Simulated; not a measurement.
# Where V_F puts its levels in the gap of BaLiF3 (Pm-3m)

Wanted: the transition levels of a vacancy in BaLiF3 (Pm-3m), from a cell of 80 host atoms with 1 F taken out.

Program: an electronic-structure code. Level of theory: place-levels on PBE0 form with 0.372 exact exchange runs: charge-transition levels and formation energies with image-charge correction and potential alignment at the atomic sites. Results are calculated unless marked as measured.

**1. Starting point**

The cell holds 79 atoms: 16 Ba, 16 Li and 47 F. Cell: a = 11.197 Å, b = 11.197 Å, c = 11.197 Å, α = 60.0°, β = 60.0°, γ = 60.0°. It derives from BaLiF3 (space group Pm-3m). Nearest the centre at fractional (0.500, 0.250, 0.750): Li14 at 1.98 Å, Li53 at 1.98 Å, Ba12 at 2.80 Å, F8 at 2.80 Å, Ba41 at 2.80 Å, F59 at 2.80 Å, F40 at 2.80 Å, Ba52 at 2.80 Å.

As a file:

```xyz
79
Lattice="0.0000 7.9172 7.9172 7.9172 0.0000 7.9172 7.9172 7.9172 0.0000" Properties=species:S:1:pos:R:3 pbc="T T T"
Ba    0.0000    0.0000    0.0000
Ba    3.9586    3.9586    3.9586
Li    1.9793    1.9793    1.9793
Li    5.9379    5.9379    5.9379
F     3.9586    1.9793    1.9793
F     0.0000    1.9793    1.9793
F     1.9793    1.9793    0.0000
F     1.9793    1.9793    3.9586
F     1.9793    0.0000    1.9793
F     1.9793    3.9586    1.9793
Ba    3.9586    3.9586    0.0000
Ba    7.9172    7.9172    3.9586
Li    5.9379    5.9379    1.9793
Li    9.8965    9.8965    5.9379
F     7.9172    5.9379    1.9793
F     3.9586    5.9379    1.9793
F     5.9379    5.9379    0.0000
F     5.9379    5.9379    3.9586
F     5.9379    3.9586    1.9793
F     5.9379    7.9172    1.9793
Ba    3.9586    0.0000    3.9586
Ba    7.9172    3.9586    7.9172
Li    5.9379    1.9793    5.9379
Li    9.8965    5.9379    9.8965
F     7.9172    1.9793    5.9379
F     3.9586    1.9793    5.9379
F     5.9379    1.9793    3.9586
F     5.9379    1.9793    7.9172
F     5.9379    0.0000    5.9379
F     5.9379    3.9586    5.9379
Ba    7.9172    3.9586    3.9586
Ba   11.8758    7.9172    7.9172
Li    9.8965    5.9379    5.9379
Li   13.8551    9.8965    9.8965
F    11.8758    5.9379    5.9379
F     7.9172    5.9379    5.9379
F     9.8965    5.9379    3.9586
F     9.8965    5.9379    7.9172
F     9.8965    3.9586    5.9379
F     9.8965    7.9172    5.9379
Ba    0.0000    3.9586    3.9586
Ba    3.9586    7.9172    7.9172
Li    1.9793    5.9379    5.9379
Li    5.9379    9.8965    9.8965
F     3.9586    5.9379    5.9379
F     0.0000    5.9379    5.9379
F     1.9793    5.9379    3.9586
F     1.9793    5.9379    7.9172
F     1.9793    3.9586    5.9379
F     1.9793    7.9172    5.9379
Ba    3.9586    7.9172    3.9586
Ba    7.9172   11.8758    7.9172
Li    5.9379    9.8965    5.9379
Li    9.8965   13.8551    9.8965
F     3.9586    9.8965    5.9379
F     5.9379    9.8965    3.9586
F     5.9379    9.8965    7.9172
F     5.9379    7.9172    5.9379
F     5.9379   11.8758    5.9379
Ba    3.9586    3.9586    7.9172
Ba    7.9172    7.9172   11.8758
Li    5.9379    5.9379    9.8965
Li    9.8965    9.8965   13.8551
F     7.9172    5.9379    9.8965
F     3.9586    5.9379    9.8965
F     5.9379    5.9379    7.9172
F     5.9379    5.9379   11.8758
F     5.9379    3.9586    9.8965
F     5.9379    7.9172    9.8965
Ba    7.9172    7.9172    7.9172
Ba   11.8758   11.8758   11.8758
Li    9.8965    9.8965    9.8965
Li   13.8551   13.8551   13.8551
F    11.8758    9.8965    9.8965
F     7.9172    9.8965    9.8965
F     9.8965    9.8965    7.9172
F     9.8965    9.8965   11.8758
F     9.8965    7.9172    9.8965
F     9.8965   11.8758    9.8965
```

Known beforehand: the electronic dielectric constant, 2.69, and the static one, 15.66, computed on the host (DFPT, PBEsol).

The cell's shortest repeat is 11.2 Å.

**2. What was run first**

Levels follow from differences of total energies between charge states, each relaxed by itself.

Each atom starts 0.05 Å or so off its site in a random direction: a symmetric start keeps its symmetry, and would miss off-centre moves and Jahn–Teller distortions. Forces are taken at the zone centre alone. The cell holds 1 electron more than the neutral one, with a uniform background that keeps it neutral on the whole.

One of the inputs; charge, spin and start change from state to state.

The input, qm1.relax/input.yaml:

```yaml
crystal:
  lattice:
    - [0.0, 3.95861044, 3.95861044]
    - [3.95861044, 0.0, 3.95861044]
    - [3.95861044, 3.95861044, 0.0]
  atoms:
    - { symbol: Ba, position: [0.0, 0.0, 0.0] }
    - { symbol: Ba, position: [0.5, 0.5, 0.5] }
    - { symbol: Li, position: [0.25, 0.25, 0.25] }
    - { symbol: Li, position: [0.75, 0.75, 0.75] }
    - { symbol: F, position: [0.0, 0.5, 0.5] }
    - { symbol: F, position: [0.5, 0.0, 0.0] }
    - { symbol: F, position: [0.0, 0.0, 0.5] }
    - { symbol: F, position: [0.5, 0.5, 0.0] }
    - { symbol: F, position: [0.0, 0.5, 0.0] }
    - { symbol: F, position: [0.5, 0.0, 0.5] }
  supercell: [2, 2, 2]
  defects: [{ vacancy: 54 }]
total_charge: -1
basis:
  ecutwfc: 420
  xc_grid: 2
hamiltonian:
  xc: pbesol
kpoints:
  mp_grid: { grid: [1, 1, 1] }
scf:
  occupations: { method: fixed }
  max_iter: 80
output:
  forces: true
  charged_corrections:
    epsilon: 2.69
    static_epsilon: 15.66
    defect_position: [0.5, 0.25, 0.75]
relax:
  f_tol: 0.02
  max_steps: 60
  random_displacement: { amplitude: 0.05, seed: 6329 }
checkpoint:
  write: "../qm1.relax.run"
  compress: false
  write_wavefunctions: true
  write_every: 100000
```

Command:

```sh
$ dft run input.yaml --threads 32 --pin off --max-ram 131891MiB --backend cuda --events-out ev --progress --plain --runs-dir out
```

Exact exchange opens the gap and lessens the self-interaction that spreads bound carriers; this run is a single point that starts from the saved hybrid relaxation.

The run of this state that the levels use, under PBE0 form with 0.372 exact exchange:

The input, qm1.hyb/input.yaml:

```yaml
crystal:
  checkpoint: "../qm1.hrelax.run"
  host: checkpoint
total_charge: -1
basis:
  ecutwfc: 420
  xc_grid: 2
hamiltonian:
  xc: { preset: pbe0, exx: 0.372 }
kpoints:
  mp_grid: { grid: [1, 1, 1] }
scf:
  occupations: { method: fixed }
  max_iter: 80
output:
  forces: true
  charged_corrections:
    epsilon: 2.69
    static_epsilon: 15.66
    defect_position: [0.5, 0.25, 0.75]
  eigenvalues: true
  eigenstates: { localisation: true }
checkpoint:
  read: "../qm1.hrelax.run"
  write: "../qm1.hyb.run"
  compress: false
  write_wavefunctions: false
  write_every: 100000
```

Relaxations under PBEsol at the zone centre alone; times on 1 × NVIDIA GB200 with 32 threads of Arm Neoverse V2, shared host:

| charge | moment (μB) | occupations | outcome | steps | largest displacement against the far atoms (Å) | time |
| --- | --- | --- | --- | --- | --- | --- |
| −1 | 0 | fixed | converged | 4 | 0.05 | 3.1 s |
| 0 | 1 | fixed | converged | 5 | 0.07 | 4 s |
| +1 | 0 | fixed | converged | 5 | 0.16 | 3.5 s |

Relaxations under PBE0 form with 0.372 exact exchange at the zone centre alone; times on 1 × NVIDIA GB200 with 32 threads of Arm Neoverse V2, shared host:

```csv
charge,moment (μB),occupations,outcome,steps,largest displacement against the far atoms (Å),time
−1,0,fixed,converged,5,0.08,18 s
0,1,fixed,converged,4,0.08,24 s
+1,0,fixed,converged,4,0.16,14 s
```

Single points under PBE0 form with 0.372 exact exchange at the zone centre alone; times on 1 × NVIDIA GB200 with 32 threads of Arm Neoverse V2, shared host:

```csv
charge,moment (μB),occupations,outcome,time
−1,0,fixed,converged,5.1 s
0,1,fixed,converged,12 s
+1,0,fixed,converged,8.1 s
```

Distances (Å) from the ideal centre to the nearest atoms after relaxation with PBE0 form with 0.372 exact exchange:

```
charge  moment (μB)       1.       2.       3.       4.       5.       6.
    −1            0  Li 1.93  Li 1.94  Ba 2.73  Ba 2.74  Ba 2.74  Ba 2.74
     0            1  Li 2.06  Li 2.06   F 2.80   F 2.80   F 2.80   F 2.80
    +1            0  Li 2.14  Li 2.14   F 2.65   F 2.65   F 2.65   F 2.65
```

**3. Levels against the band edges, PBEsol, the zone centre alone**

The input, levels.relax.yaml:

```yaml
host:
  run: host.relax.run
states: [qm1.relax.run, q0_M1.relax.run, qp1.relax.run]
chemical_potentials:
  F:
    energy: -797.642924
    dataset: <sha256 of the dataset>
```

Command:

```sh
$ dft place-levels levels.relax.yaml -- --threads 32 --pin off --max-ram 131891MiB
```

Numbers of over 12 decimals in the logs are rounded to 6 here.

The program printed:

```text
(+1/0) 5.614 eV above the valence edge, 0.980 eV under the conduction edge
(0/-1) 6.367 eV above the valence edge, 0.227 eV under the conduction edge
formation energy of charge +1: +0.778 eV with the Fermi level at the valence edge
formation energy of charge 0: +6.391 eV with the Fermi level at the valence edge
formation energy of charge -1: +12.758 eV with the Fermi level at the valence edge
  edges by pbesol of host.levels_from (<dir>), its mesh sampled to repeats of 11.20 Å (the valence edge +0.000 eV and the conduction edge +0.000 eV from those of the host's own run), gap 6.593 eV; the host is sampled to repeats of 11.20 Å
[... the lines on each state left out ...]
```

It took 2 s on 32 threads of Arm Neoverse V2, shared host.

Under PBEsol the gap is 6.59 eV, (+1/0) 5.61, (0/−1) 6.37 eV.

**4. Placing the levels, PBEsol, a 2×2×2 shifted mesh**

Defect states can disperse in a cell of this size, so the energy is taken again at a 2×2×2 shifted mesh, on the relaxed structure.

The input, qm1.semi/input.yaml:

```yaml
crystal:
  checkpoint: "../qm1.relax.run"
  host: checkpoint
total_charge: -1
basis:
  ecutwfc: 420
  xc_grid: 2
hamiltonian:
  xc: pbesol
kpoints:
  mp_grid: { grid: [2, 2, 2], shift: [0.5, 0.5, 0.5] }
scf:
  occupations: { method: fixed }
  max_iter: 80
output:
  forces: true
  charged_corrections:
    epsilon: 2.69
    static_epsilon: 15.66
    defect_position: [0.5, 0.25, 0.75]
  eigenvalues: true
  eigenstates: { localisation: true }
checkpoint:
  read: "../qm1.relax.run"
  write: "../qm1.semi.run"
  compress: false
  write_wavefunctions: false
  write_every: 100000
```

Elapsed: 3.6 s, on 1 × NVIDIA GB200 with 32 threads; peak memory 1.7 GiB; 21 s of CPU time.

levels.semi.yaml is levels.relax.yaml with these lines changed:

```diff
-  run: host.relax.run
-states: [qm1.relax.run, q0_M1.relax.run, qp1.relax.run]
+  run: host.semi.run
+states: [qm1.semi.run, q0_M1.semi.run, qp1.semi.run]
+geometry_from:
+  qm1.semi.run: qm1.relax.run
+  q0_M1.semi.run: q0_M1.relax.run
+  qp1.semi.run: qp1.relax.run
```

Command:

```sh
$ dft place-levels levels.semi.yaml -- --threads 32 --pin off --max-ram 131891MiB
```

The program printed:

```text
(+1/0) 5.737 eV above the valence edge, 0.879 eV under the conduction edge
(0/-1) 6.665 eV above the valence edge, in the conduction band
formation energy of charge +1: +0.806 eV with the Fermi level at the valence edge
formation energy of charge 0: +6.543 eV with the Fermi level at the valence edge
formation energy of charge -1: +13.208 eV with the Fermi level at the valence edge
[...]
[... the lines on each state left out ...]
```

Elapsed: 2.7 s, on 32 threads of Arm Neoverse V2, shared host.

Under PBEsol the gap is 6.62 eV, (+1/0) 5.74, (0/−1) 6.66 (outside the gap) eV; the stage before (PBEsol, at other k-points) gave a gap of 6.59 eV and levels within 0.30 eV of these.

**5. place-levels, PBE0 form with 0.372 exact exchange**

A charged cell interacts with its images and the background, and its potential has another zero than the host's. place-levels removes the first by a point-charge model, screened by the static dielectric constant since the ions have relaxed around the charge, and the second by comparing potentials at atoms far from the defect.

The host is a run of the defect-free crystal in the same cutoffs, grids and k-points, so that basis and sampling errors cancel in part in the differences.

The input, levels.hyb.yaml:

```yaml
host:
  run: host.hyb.run
states: [qm1.hyb.run, q0_M1.hyb.run, qp1.hyb.run]
geometry_from:
  qm1.hyb.run: qm1.hrelax.run
  q0_M1.hyb.run: q0_M1.hrelax.run
  qp1.hyb.run: qp1.hrelax.run
```

Command:

```sh
$ dft place-levels levels.hyb.yaml -- --threads 32 --pin off --max-ram 131891MiB
```

The program printed:

```text
[... repeated set-up lines and file paths are left out, and long positions are rounded to six places ...]
(+1/0) 8.607 eV above the valence edge, 2.322 eV under the conduction edge
(0/-1) 9.672 eV above the valence edge, 1.257 eV under the conduction edge
  edges by {"exchange":"pbe","correlation":"pbe","exx":{"coeff":0.372,"omega":null}} of host.levels_from (<dir>), its mesh sampled to repeats of 11.20 Å (the valence edge -0.000 eV and the conduction edge -0.000 eV from those of the host's own run), gap [...]
  the defect's cells are sampled to repeats of 11.20 Å, like sampling
  charge +1: -136707.1868 eV with its correction of +0.060 eV, at epsilon 15.66, aligned at sites: -0.0735 eV, mean over 27 atomic sites at or beyond 5.60 Å from the defect at [0.5000, 0.2500, 0.7500], with +0.002708 for the charge's moments and without [...]
  charge 0: +0.000 eV for its dipole among its images, +0.000 omitted
  charge -1: -136684.5721 eV with its correction of +0.234 eV, at epsilon 15.66, aligned at sites: -0.1009 eV, mean over 27 atomic sites at or beyond 5.60 Å from the defect at [0.5000, 0.2500, 0.7500], with +0.000000 for the charge's moments and without [...]
  of the host: of the levels' run: a hybrid's levels can ripple along a path where its exchange mesh is coarse, and an extremum then takes the crest, of which none of its warnings tells: converge the edges in the exchange mesh (kpoints.mp_grid)
  of states[2] (qp1.hyb.run): how wide its charge is, is not read beside other atoms or cores, and a band state would take no correction. [...]
  of states[1] (q0_M1.hyb.run): its only k-point is the zone centre, where a defect's energies can be off by tenths of an eV or more: see "From the zone centre to a mesh" in the quickstart; stability_check_not_made; [...]
  of states[0] (qm1.hyb.run): how wide its charge is, is not read beside other atoms or cores, and a band state would take no correction. [...]
Finding the band edges on the unit cell
scf.lower_state_search is light: the run mostly follows only what its SCF or, in some runs, a test of equal spin channels shows. [...]
[...]
davidson cushion auto → on  (no smearing: the cushion is to keep the highest requested band from converging to the state above it; pin scf.eigensolver.cushion to override)
Crystal: 10 atoms, lattice volume = 124.068 Å³
Basis set: ecut = 420 eV, 2421 PW (Γ), exchange–correlation on 80×80×80 points (8 copies of the dense FFT grid, shifted against one another)
Bands: 44, of which v1, the nominal top of the filled ones, is band 34 counted from 1 (33 counted from 0)
Symmetry: 96 space group operations
[...]
k-points: 3 of 8
[...]
SCF iter   1: F=—  HF=-17176.707057 eV  |F-HF|=—  |Δ(HF+E_count)|=         —  Δρ=1.39e-3  dr2=1.94e-3  ethr=1.77e-3  ⟨swp⟩=5.0  Hψ=1040  notcnv=0
[...]
SCF iter   2: F=-17176.708250 eV  HF=-17176.708201 eV  |F-HF|=4.90e-5  |Δ(HF+E_count)|=   1.14e-3  Δρ=7.82e-4  dr2=3.16e-4  ethr=2.85e-6  ⟨swp⟩=6.0  Hψ=502  notcnv=0
SCF 1 stopped early in 2 iterations: F = -17176.708250 eV  dr2 = 3.16e-4
[...]
Crystal: 10 atoms, lattice volume = 124.068 Å³
Basis set: ecut = 420 eV, 2421 PW (Γ), exchange–correlation on 80×80×80 points (8 copies of the dense FFT grid, shifted against one another)
Bands: 44, of which v1, the nominal top of the filled ones, is band 34 counted from 1 (33 counted from 0)
Symmetry: 96 space group operations
[...]
k-points: 3 of 8
[...]
Exchange kernel: α = 0.3720, full range, Wigner–Seitz truncation, v(0) = 3449.4061 eV·Å³, q-mesh 2×2×2, nearest image of the exchange supercell L = 11.20 Å, pair-density grid 24×24×24, without the augmentation charges, whose exchange is taken in its separable [...]
Frozen-core exchange: fock
SCF iter   1: F=—  HF=-17188.557750 eV  |F-HF|=—  |Δ(HF+E_count)|=         —  Δρ=1.07e-2  dr2=1.75e-1  ethr=4.64e-6  ⟨swp⟩=9.0  Hψ=739  notcnv=0
[...]
SCF iter   6: F=-17188.554820 eV  HF=-17188.554831 eV  |F-HF|=1.03e-5  |Δ(HF+E_count)|=   2.23e-4  Δρ=7.71e-5  dr2=1.06e-5  ethr=4.72e-9  ⟨swp⟩=5.3  Hψ=817  notcnv=0
eigensolver tolerance schedule calibrated: the retry pair's looser diagonalisation under-reported the residual by θ = 0.24 (0.11/decade); [...]
SCF 2 stopped early in 6 iterations: F = -17188.554820 eV  dr2 = 1.06e-5
hybrid outer 1: dexx = +8.217e-2 eV, tail = 1.95e-4 eV
Crystal: 10 atoms, lattice volume = 124.068 Å³
Basis set: ecut = 420 eV, 2421 PW (Γ), exchange–correlation on 80×80×80 points (8 copies of the dense FFT grid, shifted against one another)
Bands: 44, of which v1, the nominal top of the filled ones, is band 34 counted from 1 (33 counted from 0)
Symmetry: 96 space group operations
[...]
k-points: 3 of 8
[...]
SCF iter   1: F=—  HF=-17188.556532 eV  |F-HF|=—  |Δ(HF+E_count)|=         —  Δρ=1.08e-4  dr2=1.24e-5  ethr=1.44e-6  ⟨swp⟩=4.0  Hψ=331  notcnv=0
[...]
SCF iter   5: F=-17188.556541 eV  HF=-17188.556541 eV  |F-HF|=5.42e-8  |Δ(HF+E_count)|=   1.52e-7  Δρ=9.11e-6  dr2=6.65e-8  ethr=6.44e-10  ⟨swp⟩=3.0  Hψ=313  notcnv=0
SCF 3 converged in 5 iterations: F = -17188.556541 eV  dr2 = 6.65e-8
hybrid outer 2: dexx = +7.935e-6 eV, tail = 3.12e-7 eV, Δε = 2.33e-3 eV (about 1.05e-4 eV left of the loop's levels)
NSCF: frozen V_eff on 16 k-points
[...]
hybrid SCF converged: 2 outer / 11 inner (+2 warm-up), last move |dexx| = 7.94e-6 eV, tail = 3.12e-7 eV
Stability not checked: this state was not tested for a lower state beside it, because the functional holds exact exchange (a hybrid, or Hartree-Fock), whose exchange loop this test does not read (fock_operator; see scf.lower_state_search)
Free energy (F): -17188.556543 eV
[...]
Internal energy: -17188.556543 eV  (E = F + TS)
E sigma→0 (E₀):  -17188.556543 eV
Fermi energy:    2.167809 eV
[...]
--- Band table (eV) ---
[...]
[... further k-points left out ...]
  band table: 40 of 40 bands, residual norms ≤ 1.0e-3 eV; checked for missing levels (by a randomised test at every k-point, each value within 5.5e-5 eV of the level of its index if none is missing): settled at every k-point; [...]
  guard bands above this table: 4 of the run's 44 bands. The solve was not asked for them (output.publish_guard_bands: true or output.eigenvalues: true publishes all)
Analysis tables were printed to stdout; those that stand in <dir> are files there too
```

The job ended after 49 s (32 threads).

Reading the cycles: dr2 is the Hartree energy of the density residual (eV), the measure of convergence; HF is the Harris–Foulkes estimate of the energy, which meets the free energy F at convergence.

Under PBE0 form with 0.372 exact exchange the gap is 10.93 eV, (+1/0) 8.61, (0/−1) 9.67 eV; the stage before (PBEsol, at other k-points) gave a gap of 6.62 eV and levels within 3.01 eV of these.

Levels between the charges placed, in eV above the valence top:

```csv
,gap (eV),(+1/0),(0/−1)
PBE0 form with 0.372 exact exchange,10.93,8.61,9.67
```

Corrections by state:

```
charge  moment (μB)  image terms and alignment (eV)  band filling (eV)  ε used  over the lowest of its charge, as the program ranks them, band filling apart (eV)
    +1          0.0                           0.060                  -   15.66                                                                              0.000
     0          1.0                           0.000                  -       -                                                                              0.000
    −1          0.0                           0.234                  -   15.66                                                                              0.000
```

From the program's caveats on the states, each cut to its opening words:

- charge +1, −1: how wide its charge is, is not read beside other atoms or cores, and a band state would take no correction
- charge +1, 0 (1 μB), −1: its only k-point is the zone centre, where a defect's energies can be off by tenths of an eV or more
- charge +1: its alignment with the host at atomic sites is doubtful: the mean over the far sites moves by -0.0613 eV from their farther parts to their nearer, more than [...]
- charge +1: its displacements don't fall off away from the defect: farther atoms stand 0.012 Å off the host's places
- charge 0 (1 μB): flagged: stability check not made

**6. Side by side**

Levels between neighbouring charges, in eV above each run's own valence top:

```csv
,gap (eV),(+1/0),(0/−1),GPU time a state at this stage (restarts are quicker than cold starts)
"PBEsol, zone centre alone (relaxations)",6.59,5.61,6.37,3.5 s
"PBEsol, 2×2×2 shifted mesh",6.62,5.74,6.66,4.1 s
"PBE0 form with 0.372 exact exchange, zone centre alone",10.93,8.61,9.67,8.4 s
```

**7. Summary of results**

```json
{
  "gap of the host": "10.93 eV (PBE0 form with 0.372 exact exchange)",
  "level (plus 1/0)": "8.61 eV above the valence top",
  "level (0/minus 1)": "9.67 eV above the valence top",
  "lowest of the charges placed, just above the valence top (0.02 eV)": "+1",
  "lowest of the charges placed, just below the conduction bottom (0.02 eV)": "−1"
}
```

In words: Of the charges placed (−1, 0 and +1), the lowest changes at 8.61 eV (+1/0) and 9.67 eV (0/−1) above the valence top, in a gap of 10.93 eV. Charges above +1 and below −1 were not placed, so these runs say nothing of levels that involve them. States placed: +1 at 0 μB; 0 at 1 μB; −1 at 0 μB. Other spin states or structures, where not listed, weren't placed. Under PBEsol, the change of sampling (the zone centre alone against a 2×2×2 shifted mesh) moves a level by 0.30 eV, which is the scale of doubt on levels at the coarser sampling. The program doubts the alignment of potentials for at least one state, a sign that the cell is small. What this leaves open: sampling at the zone centre alone can move energies of charged and open-shell states by tenths of an eV or more in cells of this size; spin–orbit coupling, which can matter with heavy atoms, is left out.

[Logs are printed without paths, hosts, clocks, repeated set-up lines and the standing remarks that a program may print on its own settings, such as how far it seeks lower states.]

[Hosts, paths, dates, database ids (printed as entryN), source tags and the programs' standing remarks are cut or masked in the printed files.]

[Where a table of states has a column of steps, it counts the stored structures, which are thinned; the runs took as many ionic steps or more.]

[A defect's name tells the site on which it was built; relaxed atoms can leave that site.]

[For some hosts the program warned that the k-mesh of the response run may be too coarse for force constants and the static dielectric constant; such warnings are not shown here.]
